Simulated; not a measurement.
Computed results, one entry a study.

```
A T-MoS2 monolayer in a cell of 7 units: does it distort?
1.0
     7.92750    2.74617    0.00000
    -6.34200    5.49233    0.00000
     0.00000    0.00000   18.05750
S Mo
14 7
Direct
  0.75800 0.94752 0.59375
  0.91390 0.38139 0.57477
  0.62065 0.51202 0.57778
  0.04214 0.81048 0.59124
  0.46314 0.08105 0.58827
  0.34525 0.67628 0.59553
  0.19588 0.24808 0.57337
  0.13929 0.42929 0.42348
  0.29619 0.86689 0.40931
  0.85613 0.56192 0.42890
  0.58381 0.72384 0.40570
  0.99876 0.99449 0.40361
  0.71146 0.13222 0.40430
  0.42965 0.29706 0.42252
  0.13970 0.66026 0.50359
  0.53326 0.90016 0.49969
  0.92022 0.14901 0.49569
  0.40715 0.53059 0.49845
  0.20515 0.02378 0.49583
  0.82240 0.78646 0.50070
  0.64897 0.27807 0.50036
# method: DFT, PBEsol, plane-wave PAW, default files, scalar-relativistic
# program: unnamed code
# settings: cutoff 420 eV, 6×6×1 k-mesh, Fermi-Dirac occupations, smearing width 0.02 eV, photon energies (21.2, 150, 400, 1486.7, 5414.7) eV, gaussian fwhm 0.1 eV, lorentzian fwhm at zero 0.1 eV, lorentzian slope 0.03 eV per eV, sample temperature 77 K, light linear, analyser angle 10 deg from the beam (unpolarised) or the polarisation (linear), emission gaussian fwhm 0.8 eV, DOS method Gaussian, spectral half width 0.08 eV, supercell matrix ([3, 1, 0], [-1, 2, 0], [0, 0, 1]), primitive lattice ([3.171, -0.0, 0.0], [-1.5855, 2.746167, 0.0], [0.0, 0.0, 18.057498]) Å, paw
# cost: 1 run, 4 min in all on 8 threads of Arm Neoverse V1, shared host (the runs of this entry)
# notes: The program’s warnings: gradients without spin orbit. Semilocal Kohn–Sham gaps are too small.
# least gap of the main run, on its meshes and path: 0.26 eV
# valence top among the solved points: -0.02 eV, weight 0.38 at (0.04, 0.86, 0.00) of the small cell's zone
# conduction bottom among the solved points: 0.26 eV, weight 0.48 at (0.00, 0.00, 0.00) of the small cell's zone
# weight of the stored levels near the edges (6 eV each way at most) held by levels of under half a state: 99 %, in 43.8 levels a point
# ionisation potential, upper and lower face: 5.73 and 5.73 eV
# strongest listed peak within 13 eV of the zero, at 1486.7 eV: 12.5 eV binding, mostly S 3s
# strongest listed peak within 13 eV of the zero, at 21.2 eV: 3.6 eV binding, mostly Mo 4d
# Mo 4d centre of the filled part: -3.78 eV (5.1 states an atom)
```

[Logs are printed without paths, hosts, clocks, repeated set-up lines and the standing remarks that a program may print on its own settings, such as how far it seeks lower states.]

[Hosts, paths, dates, database ids (printed as entryN), source tags and the programs' standing remarks are cut or masked in the printed files.]

[Maps of the electrostatic potential energy from the program leave out the sawtooth potential of an applied field or a dipole correction, so their vacuum need not be flat; work functions include it.]
